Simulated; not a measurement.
# Ga_C in C (Fd-3m), charge +1

Aim: the structure, spin and electronic states of Ga_C in C (Fd-3m) with charge +1. The model is a cell of 128 host atoms with 1 C taken out and 1 Ga put in.

Main program and level: unnamed code; plane-wave PAW DFT, PBEsol; relaxation and single points of a defect supercell at fixed charge in a uniform background.

### 1. The starting structure

The cell holds 128 atoms: 127 C and 1 Ga. Cell: a = 10.052 Å, b = 10.052 Å, c = 10.052 Å, α = 60.0°, β = 60.0°, γ = 60.0°. It derives from C (space group Fd-3m). Nearest the centre at fractional (0.500, 0.500, 0.500): Ga85 at 0.00 Å, C86 at 1.54 Å, C54 at 1.54 Å, C78 at 1.54 Å, C84 at 1.54 Å, C83 at 2.51 Å, C93 at 2.51 Å, C87 at 2.51 Å. The cell carries charge +1.

Screening for the image-charge correction: ε∞ = 5.87, ε0 = 5.87, from a response run on this crystal (DFPT, PBEsol) at that run's own cell.

The cell's shortest repeat is 10.1 Å.

The run is spin-polarised, with the moment locked to 2 μB.

### 2. Relaxation, PBEsol

Random displacements of about 0.05 Å break the site symmetry at the start, so that the relaxation can reach a distorted minimum if there is one. Forces are taken at one point at (¼, ¼, ¼). The cell holds 1 electron fewer than the neutral one, with a uniform background that keeps it neutral on the whole. The moment is locked at 2 μB to get this spin state; other moments, where tried, are runs of their own.

qp1_M2.relax/input.yaml reads:

```yaml
crystal:
  lattice:
    - [0.0, 7.107606, 7.107606]
    - [7.107606, 0.0, 7.107606]
    - [7.107606, 7.107606, 0.0]
  atoms:
    - { symbol: C, position: [0.0, 0.0, 0.0] }
    - { symbol: C, position: [0.0625, 0.0625, 0.0625] }
[... 19 atom lines left out ...]
    - { symbol: C, position: [0.0625, 0.5625, 0.5625] }
[... 1 atom line left out ...]
    - { symbol: C, position: [0.0625, 0.5625, 0.8125] }
[... 5 atom lines left out ...]
    - { symbol: C, position: [0.0625, 0.8125, 0.5625] }
[... 15 atom lines left out ...]
    - { symbol: C, position: [0.3125, 0.3125, 0.5625] }
    - { symbol: C, position: [0.25, 0.25, 0.75] }
    - { symbol: C, position: [0.3125, 0.3125, 0.8125] }
[... 3 atom lines left out ...]
    - { symbol: C, position: [0.3125, 0.5625, 0.3125] }
    - { symbol: C, position: [0.25, 0.5, 0.5] }
    - { symbol: C, position: [0.3125, 0.5625, 0.5625] }
    - { symbol: C, position: [0.25, 0.5, 0.75] }
    - { symbol: C, position: [0.3125, 0.5625, 0.8125] }
[... 2 atom lines left out ...]
    - { symbol: C, position: [0.25, 0.75, 0.25] }
    - { symbol: C, position: [0.3125, 0.8125, 0.3125] }
    - { symbol: C, position: [0.25, 0.75, 0.5] }
    - { symbol: C, position: [0.3125, 0.8125, 0.5625] }
    - { symbol: C, position: [0.25, 0.75, 0.75] }
[... 6 atom lines left out ...]
    - { symbol: C, position: [0.5625, 0.0625, 0.5625] }
[... 1 atom line left out ...]
    - { symbol: C, position: [0.5625, 0.0625, 0.8125] }
[... 3 atom lines left out ...]
    - { symbol: C, position: [0.5625, 0.3125, 0.3125] }
    - { symbol: C, position: [0.5, 0.25, 0.5] }
    - { symbol: C, position: [0.5625, 0.3125, 0.5625] }
    - { symbol: C, position: [0.5, 0.25, 0.75] }
    - { symbol: C, position: [0.5625, 0.3125, 0.8125] }
[... 1 atom line left out ...]
    - { symbol: C, position: [0.5625, 0.5625, 0.0625] }
    - { symbol: C, position: [0.5, 0.5, 0.25] }
    - { symbol: C, position: [0.5625, 0.5625, 0.3125] }
    - { symbol: Ga, position: [0.5, 0.5, 0.5] }
    - { symbol: C, position: [0.5625, 0.5625, 0.5625] }
    - { symbol: C, position: [0.5, 0.5, 0.75] }
    - { symbol: C, position: [0.5625, 0.5625, 0.8125] }
[... 1 atom line left out ...]
    - { symbol: C, position: [0.5625, 0.8125, 0.0625] }
    - { symbol: C, position: [0.5, 0.75, 0.25] }
    - { symbol: C, position: [0.5625, 0.8125, 0.3125] }
    - { symbol: C, position: [0.5, 0.75, 0.5] }
    - { symbol: C, position: [0.5625, 0.8125, 0.5625] }
[... 7 atom lines left out ...]
    - { symbol: C, position: [0.8125, 0.0625, 0.5625] }
[... 4 atom lines left out ...]
    - { symbol: C, position: [0.75, 0.25, 0.25] }
    - { symbol: C, position: [0.8125, 0.3125, 0.3125] }
    - { symbol: C, position: [0.75, 0.25, 0.5] }
    - { symbol: C, position: [0.8125, 0.3125, 0.5625] }
    - { symbol: C, position: [0.75, 0.25, 0.75] }
[... 3 atom lines left out ...]
    - { symbol: C, position: [0.75, 0.5, 0.25] }
    - { symbol: C, position: [0.8125, 0.5625, 0.3125] }
    - { symbol: C, position: [0.75, 0.5, 0.5] }
[... 5 atom lines left out ...]
    - { symbol: C, position: [0.75, 0.75, 0.25] }
[... 4 atom lines left out ...]
    - { symbol: C, position: [0.8125, 0.8125, 0.8125] }
  host:
    repeats: [4, 4, 4]
    atoms:
      - { symbol: C, position: [0.0, 0.0, 0.0] }
      - { symbol: C, position: [0.25, 0.25, 0.25] }
total_charge: 1
basis:
  ecutwfc: 420
  xc_grid: 2
hamiltonian:
  xc: pbesol
kpoints:
  mp_grid: { grid: [1, 1, 1], shift: [0.25, 0.25, 0.25] }
magnetization:
  spin_polarized: true
  initial_magnetization: 2
  spin_locking: { lock_magnetization: hard }
scf:
  occupations: { method: fixed }
  max_iter: 60
output:
  forces: true
  charged_corrections:
    epsilon: 5.87
    static_epsilon: 5.87
    defect_position: [0.5, 0.5, 0.5]
relax:
  f_tol: 0.02
  max_steps: 80
  random_displacement: { amplitude: 0.05, seed: 3445 }
checkpoint:
  write: "../qp1_M2.relax.run"
  compress: false
  write_wavefunctions: true
  write_every: 100000
```

Command:

```bash
dft run input.yaml --threads 8 --pin off --max-ram 22609MiB --backend cpu --events-out ev --progress --plain --runs-dir out
```

Numbers of over 12 decimals in the logs are rounded to 6 here.

Output:

```text
[... repeated set-up lines and file paths are left out, and long positions are rounded to six places ...]
Engine: dft, aarch64-unknown-linux-gnu
Pseudopotentials: kind: paw
Pseudopotential: C, paw, valence charge 4, recommended cutoff 420 eV (normal), C.paw
Pseudopotential: Ga, paw, valence charge 13, recommended cutoff 420 eV (normal), Ga.paw
Functional definition: PBEsol
  exchange = pbesol_x
  correlation = pbesol_c
Crystal: 128 atoms, lattice volume = 718.125 Å³
Basis set: ecut = 420 eV, 14163 PW (Γ), exchange–correlation on 144×144×144 points (8 copies of the dense FFT grid, shifted against one another)
Bands: 389, of which v1, the nominal top of the filled ones, is band 260 counted from 1 (259 counted from 0)
Symmetry: 1 space group operations
k-points: 1
Non-local potential: C, projectors of the file, l = 0: 2, l = 1: 2, l = 2: 1
Non-local potential: Ga, projectors of the file, l = 0: 2, l = 1: 2, l = 2: 3, l = 3: 1
PAW form: soft (Blöchl's): semilocal exchange-correlation on the pseudo side does not see the compensation charge
PAW frozen core: C, regenerated for the run's functional, and the local potential with it (the file was generated under x = pbe(κ = 0.804, μ = 0.219515), c = pbe(β = 0.066725))
PAW frozen core: Ga, regenerated for the run's functional, and the local potential with it (the file was generated under x = pbe(κ = 0.804, μ = 0.219515), c = pbe(β = 0.066725))
PAW one-centre angular grid: C, 110 points (default); XC on 64 Gauss nodes
PAW one-centre angular grid: Ga, 590 points (default); XC on 64 Gauss nodes
Initial density: superposition of atomic densities (chi_scale 0.1, normalization cell, long waves kept (reshape's long-wave potential 0.33 eV rms))
Starting moments: Σ|m| = 2 μB on 128 of 128 sites
Initial wavefunctions: pseudopotential atomic-orbital guess
Functional: x = pbesol(κ = 0.804, μ = 0.123457), c = pbesol(β = 0.046)
SCF iter   1: F=—  HF=-35097.575867 eV  |F-HF|=—  |Δ(HF+E_count)|=         —  Δρ=7.39e-2 (↑7.39e-2 ↓7.26e-2)  dr2=1.32e2  dr2_m=1.60e-2  M=2.000 μB ∫|m|=2.001 μB  β_m=0.30  ethr=3.10e-3  ⟨swp⟩=4.0  Hψ=2638  notcnv=0  defer=238
preconditioner: auto → Resta (q_TF=auto, 2.585 Å⁻¹)  ε∞=4.3  [insulator: Δε(μ)=0.175 eV  Ē_g=17.407 eV  n_scr=180 (ndim 8)  ℏωp=31.6 eV  f_vac=0.000  ε∞_Penn≈4.3]
spin=Collinear: Resta preconditioning applied to the charge; magnetization (m = ρ↑ − ρ↓) channel mixes plain (no charge-response kernel on spin).
SCF iter   2: F=—  HF=-35076.678050 eV  |F-HF|=—  |Δ(HF+E_count)|=    2.09e1  Δρ=5.27e-2 (↑5.27e-2 ↓5.16e-2)  dr2=6.38e1  dr2_m=7.79e-3  M=2.000 μB ∫|m|=2.004 μB  β_m=0.64  ethr=3.10e-3  ⟨swp⟩=2.0  Hψ=1303  notcnv=0  defer=250
SCF iter   3: F=—  HF=-35055.969424 eV  |F-HF|=—  |Δ(HF+E_count)|=    2.07e1  Δρ=8.06e-3 (↑7.00e-3 ↓8.06e-3)  dr2=1.22e0  dr2_m=3.94e-2  M=2.000 μB ∫|m|=2.036 μB  β_m=0.65  ethr=3.10e-3  ⟨swp⟩=3.5  Hψ=1076  notcnv=0  defer=247
SCF iter   4: F=—  HF=-35055.674221 eV  |F-HF|=—  |Δ(HF+E_count)|=   2.95e-1  Δρ=4.05e-3 (↑3.37e-3 ↓4.05e-3)  dr2=2.44e-1  dr2_m=5.28e-3  M=2.000 μB ∫|m|=2.037 μB  β_m=0.60  ethr=2.34e-4  ⟨swp⟩=3.0  Hψ=1291  notcnv=0  defer=252
SCF iter   5: F=—  HF=-35055.619806 eV  |F-HF|=—  |Δ(HF+E_count)|=   5.44e-2  Δρ=1.44e-3 (↑1.27e-3 ↓1.44e-3)  dr2=5.14e-2  dr2_m=5.27e-4  M=2.000 μB ∫|m|=2.037 μB  β_m=0.65  ethr=4.69e-5  ⟨swp⟩=3.0  Hψ=1031  notcnv=0  defer=254
SCF iter   6: F=—  HF=-35055.624070 eV  |F-HF|=—  |Δ(HF+E_count)|=   4.26e-3  Δρ=7.16e-4 (↑5.66e-4 ↓7.16e-4)  dr2=8.56e-3  dr2_m=3.14e-4  M=2.000 μB ∫|m|=2.039 μB  β_m=0.72  ethr=9.88e-6  ⟨swp⟩=3.0  Hψ=1025  notcnv=0  defer=254
SCF iter   7: F=—  HF=-35055.626062 eV  |F-HF|=—  |Δ(HF+E_count)|=   1.99e-3  Δρ=2.33e-4 (↑2.03e-4 ↓2.33e-4)  dr2=8.76e-4  dr2_m=2.81e-5  M=2.000 μB ∫|m|=2.039 μB  β_m=0.72  ethr=1.65e-6  ⟨swp⟩=2.0  Hψ=786  notcnv=0  defer=254
SCF iter   8: F=—  HF=-35055.626523 eV  |F-HF|=—  |Δ(HF+E_count)|=   4.61e-4  Δρ=4.53e-5 (↑4.40e-5 ↓4.53e-5)  dr2=2.57e-5  dr2_m=7.87e-7  M=2.000 μB ∫|m|=2.039 μB  β_m=0.82  ethr=1.69e-7  ⟨swp⟩=3.0  Hψ=1053  notcnv=0  defer=254
SCF iter   9: F=—  HF=-35055.626555 eV  |F-HF|=—  |Δ(HF+E_count)|=   3.24e-5  Δρ=1.01e-5 (↑8.98e-6 ↓1.01e-5)  dr2=1.68e-6  dr2_m=5.55e-8  M=2.000 μB ∫|m|=2.039 μB  β_m=0.82  ethr=1.92e-9  ⟨swp⟩=3.5  Hψ=1840  notcnv=0
SCF iter  10: F=-35055.626556 eV  HF=-35055.626556 eV  |F-HF|=4.91e-8  |Δ(HF+E_count)|=   6.69e-7  Δρ=2.25e-6 (↑1.77e-6 ↓2.25e-6)  dr2=1.04e-7  dr2_m=5.40e-9  M=2.000 μB ∫|m|=2.039 μB  ethr=3.22e-10  ⟨swp⟩=3.0  Hψ=1330  notcnv=0
SCF 1 converged in 10 iterations: F = -35055.626556 eV  dr2 = 1.04e-7
  greatest PAW one-centre occupation: 0.997 electrons in one spin orbital (limit 2), on the Ga atom at site 84 (counted from 0), in its partial waves of l = 2
relax step   1: F+E_penalty+E_count = -35055.62655559 eV  Δ(F+E_penalty+E_count) = +0.000e0 eV  max|allowed force component| = 1.280e1 eV/Å  Δτ_max = 0.0000 Å  (10 SCF iters, dr2 threshold 1.00e-5 eV, accepted)
[... the SCF cycles and remarks between the steps are left out from here to the last step ...]
relax step   2: F+E_penalty+E_count = -35068.08141562 eV  Δ(F+E_penalty+E_count) = -1.245e1 eV  max|allowed force component| = 5.260e0 eV/Å  Δτ_max = 0.1467 Å  (6 SCF iters, dr2 threshold 1.00e-4 eV, accepted)
relax step   3: F+E_penalty+E_count = -35071.23144484 eV  Δ(F+E_penalty+E_count) = -3.150e0 eV  max|allowed force component| = 8.480e-1 eV/Å  Δτ_max = 0.1552 Å  (6 SCF iters, dr2 threshold 1.00e-4 eV, accepted)
relax step   4: F+E_penalty+E_count = -35071.24326874 eV  Δ(F+E_penalty+E_count) = -1.182e-2 eV  max|allowed force component| = 4.573e-1 eV/Å  Δτ_max = 0.0354 Å  (5 SCF iters, dr2 threshold 4.49e-5 eV, accepted)
relax step   5: F+E_penalty+E_count = -35071.27667458 eV  Δ(F+E_penalty+E_count) = -3.341e-2 eV  max|allowed force component| = 1.597e-1 eV/Å  Δτ_max = 0.0239 Å  (5 SCF iters, dr2 threshold 1.31e-5 eV, accepted)
relax step   6: F+E_penalty+E_count = -35071.27897822 eV  Δ(F+E_penalty+E_count) = -2.304e-3 eV  max|allowed force component| = 6.067e-2 eV/Å  Δτ_max = 0.0037 Å  (4 SCF iters, dr2 threshold 3.11e-6 eV, accepted)
relax step   7: F+E_penalty+E_count = -35071.27933088 eV  Δ(F+E_penalty+E_count) = -3.527e-4 eV  max|allowed force component| = 1.938e-2 eV/Å  Δτ_max = 0.0025 Å  (5 SCF iters, dr2 threshold 4.49e-7 eV, accepted)
iter 1 solved again at ethr=1.56e-12 eV; its pass at ethr=3.10e-3 eV (dr2=8.10e-9 eV) is discarded
SCF iter   1: F=—  HF=-35071.279331 eV  |F-HF|=—  |Δ(HF+E_count)|=         —  Δρ=7.49e-7 (↑6.38e-7 ↓7.49e-7)  dr2=7.99e-9  dr2_m=3.75e-10  M=2.000 μB ∫|m|=2.075 μB  β_m=0.30  ethr=1.56e-12  ⟨swp⟩=2.5  Hψ=2140  notcnv=0  defer=241
SCF iter   2: F=-35071.279331 eV  HF=-35071.279331 eV  |F-HF|=7.42e-10  |Δ(HF+E_count)|=   4.45e-9  Δρ=4.04e-7 (↑3.54e-7 ↓4.04e-7)  dr2=2.09e-9  dr2_m=2.07e-10  M=2.000 μB ∫|m|=2.075 μB  ethr=1.54e-12  ⟨swp⟩=3.0  Hψ=1319  notcnv=0
SCF 8 converged in 2 iterations: F = -35071.279331 eV  dr2 = 2.09e-9
relax step   8: F+E_penalty+E_count = -35071.27933089 eV  Δ(F+E_penalty+E_count) = -9.262e-9 eV  max|allowed force component| = 1.939e-2 eV/Å  Δτ_max = 0.0000 Å  (2 SCF iters, accepted)
NSCF: frozen V_eff on 1 k-points
the band table was solved once a step of the walk had ended and its energy, with any forces and stress, was formed, with the checks that follow a solve (3640 applications of the Hamiltonian). They found nothing against the state; [...]
SCF converged after 2 iterations
Magnetization: 2.0000 μB (261.0000 up, 259.0000 down)
Absolute magnetization: 2.0777 μB (∫|ρ↑−ρ↓|, with the PAW one-centre terms)
Spin contamination: 0.0016 ħ² per cell (⟨S²⟩ above its minimum at these occupations)
Per-site moments (μB) at R_I (Å): [(0.000942882, 0.634229), (0.00339525, 0.634211), (0.000972999, 0.633737), [... 125 left out ...]
Free energy (F): -35071.279331 eV
Harris-Foulkes:  -35071.279331 eV  (|F-HF|=7.42e-10)
Internal energy: -35071.279331 eV  (E = F + TS)
E sigma→0 (E₀):  -35071.279331 eV
Fermi energy:    13.822859 (↑ 13.822859, ↓ 13.602779) eV
--- Per-component energies (eV) ---
  E_band       = 2338.653966
  E_kinetic    = 11873.194205
  E_local      = -9561.516675  (includes V_loc(G=0)·N_el)
  E_nonlocal   = 3822.459130
  E_hartree    = 2598.219582
  E_xc         = -6222.951638
  E_vxc        = -7722.054877  (∫ρ·V_xc dr)
  E_paw        = -14057.596560  (= ΣΔE_a)
  E_vpaw       = -1269.868917  (= ΣTr[D̂ρ^β])
  E_aug_tail   = 0.000931  (compensation charges beyond the density's cutoff)
  E_ewald      = -23526.631047
  E_core_change = 3.542742  (= ΣΔE_core)
  E_smearing   = -0.000000  (= −TS)
  E_closure    = 0.000000  (closes the sum)
  E_deformation_potential = 22.051693  (in the stress; not in F)
  Σ components = -35071.279331   (vs F -35071.279331, Δ=0.00e0)
--- Forces (eV/Å), atoms counted from 1 ---
  atom   1  C     -0.00024634     0.00014766     0.00058280
  atom   2  C      0.00047054    -0.00021396    -0.00004018
  [... 51 atoms left out ...]
  atom  54  C      0.00858053    -0.00083092    -0.00512462
  [... 22 atoms left out ...]
  atom  77  C      0.00341365    -0.00395548     0.00218839
  atom  78  C      0.00318666     0.01728903    -0.00575340
  atom  79  C      0.00158959    -0.00527453     0.00334214
  [... 3 atoms left out ...]
  atom  83  C     -0.00432302    -0.00116905     0.00796411
  atom  84  C      0.00319170    -0.00080601    -0.00476114
  atom  85  Ga    -0.01871272    -0.01739798     0.01508846
  atom  86  C     -0.00505299     0.00670250    -0.01939229
  [... 4 atoms left out ...]
  atom  91  C     -0.00152649    -0.00015142     0.00043502
  [... 1 atom left out ...]
  atom  93  C      0.00403447    -0.00637907     0.00300804
  [... 35 atoms left out ...]
  max |Σ_I F_I| component: 1.86e-5 eV/Å
--- Charged-cell corrections in eV (Makov–Payne, q = +1.000 e, ε = 5.870) ---
  F (periodic)     = -35071.279331  (uncorrected; the corrections below are reported, never added to it)
  E_corr1          = +0.395600  (monopole, q²α_M/2εL)
  F Makov-Payne    = -35070.883731  (F + E_corr1; no measured alignment; for a localised charge, not one spread in a band: unchecked)
  no potential alignment in this run, which stands beside a crystal: run the host's input off dft write-host-input, and read the two finished runs by dft place-levels (neither reads a slab, a wire or a sheet, whose cell leaves a vacuum)
--- Band table (eV) ---
  k-point 0 ↑: bands = ["-7.9400", "-7.0711", "-6.5502", "-6.5501", [... 381 left out ...] "24.5878", "24.5883", "24.6254", "24.6608"]
  k-point 0 ↓: bands = ["-7.9164", "-7.0499", "-6.5195", "-6.5193", [... 381 left out ...] "24.6141", "24.6146", "24.6499", "24.6821"]
--- Relaxed structure (8 steps of the walk, 8 accepted, 0 SCFs on fresh bases) ---
  F+E_penalty+E_count = -35071.27933089 eV   max|allowed force component| = 1.939e-2 eV/Å
  atoms:
    - { symbol: C, position: [0.000434, -0.000731, 5.658849941580073e-5] }
    - { symbol: C, position: [0.062922, 0.061748, 0.062539] }
    [... 51 atoms left out ...]
    - { symbol: C, position: [0.281294, 0.571318, 0.572089] }
    [... 22 atoms left out ...]
    - { symbol: C, position: [0.501194, 0.244039, 0.500809] }
    - { symbol: C, position: [0.572468, 0.280150, 0.572044] }
    - { symbol: C, position: [0.500909, 0.245508, 0.753041] }
    [... 3 atoms left out ...]
    - { symbol: C, position: [0.501171, 0.500002, 0.244941] }
    - { symbol: C, position: [0.572493, 0.571302, 0.280983] }
    - { symbol: Ga, position: [0.501458, 0.500301, 0.501314] }
    - { symbol: C, position: [0.573028, 0.571918, 0.572551] }
    [... 4 atoms left out ...]
    - { symbol: C, position: [0.500904, 0.752250, 0.246353] }
    [... 1 atom left out ...]
    - { symbol: C, position: [0.502160, 0.753253, 0.501754] }
    [... 35 atoms left out ...]
```

Wall time 2.5 min (8 threads of Arm Neoverse V2, shared host); peak memory 3.5 GiB.

Step by step:

| step | energy less that of the first step (eV) | largest force component (eV/Å) |
| --- | --- | --- |
| 1 | 0.0000 | 12.8023 |
| 2 | -12.4549 | 5.2597 |
| 3 | -15.6049 | 0.8480 |
| 4 | -15.6167 | 0.4573 |
| 5 | -15.6501 | 0.1597 |
| 6 | -15.6524 | 0.0607 |
| 7 | -15.6528 | 0.0194 |
| 8 | -15.6528 | 0.0194 |

The atoms that moved most (Å, from the sites as typed, ahead of the random displacement, the mean shift of all atoms taken out):

| atom | dx | dy | dz | length |
| --- | --- | --- | --- | --- |
| C54 | 0.135 | -0.158 | -0.158 | 0.261 |
| C78 | -0.158 | 0.135 | -0.157 | 0.260 |
| C84 | -0.157 | -0.157 | 0.135 | 0.260 |
| C86 | 0.143 | 0.142 | 0.143 | 0.247 |
| C93 | 0.040 | 0.024 | 0.040 | 0.061 |
| C117 | 0.024 | 0.040 | 0.040 | 0.061 |
| C87 | 0.040 | 0.040 | 0.024 | 0.061 |
| C77 | -0.032 | 0.010 | -0.032 | 0.047 |

The largest force component ends at 0.0194 eV/Å, within the tolerance of 0.02 eV/Å. The energy fell by 15.65 eV, counted from the randomly displaced start.

Neighbours of Ga85 at the end:

| atom | distance (Å) |
| --- | --- |
| C86 | 1.760 |
| C78 | 1.807 |
| C54 | 1.807 |
| C84 | 1.809 |
| C79 | 2.546 |
| C55 | 2.546 |
| C87 | 2.547 |
| C61 | 2.547 |
| C109 | 2.547 |
| C91 | 2.548 |
| C115 | 2.548 |
| C117 | 2.548 |
| C93 | 2.548 |
| C53 | 2.579 |
| C77 | 2.580 |
| C83 | 2.580 |

(Continued in part 2 of 2.)

[Logs are printed without paths, hosts, clocks, repeated set-up lines and the standing remarks that a program may print on its own settings, such as how far it seeks lower states.]

[Hosts, paths, dates, database ids (printed as entryN), source tags and the programs' standing remarks are cut or masked in the printed files.]

[A defect's name tells the site on which it was built; relaxed atoms can leave that site.]

[For some hosts the program warned that the k-mesh of the response run may be too coarse for force constants and the static dielectric constant; such warnings are not shown here.]
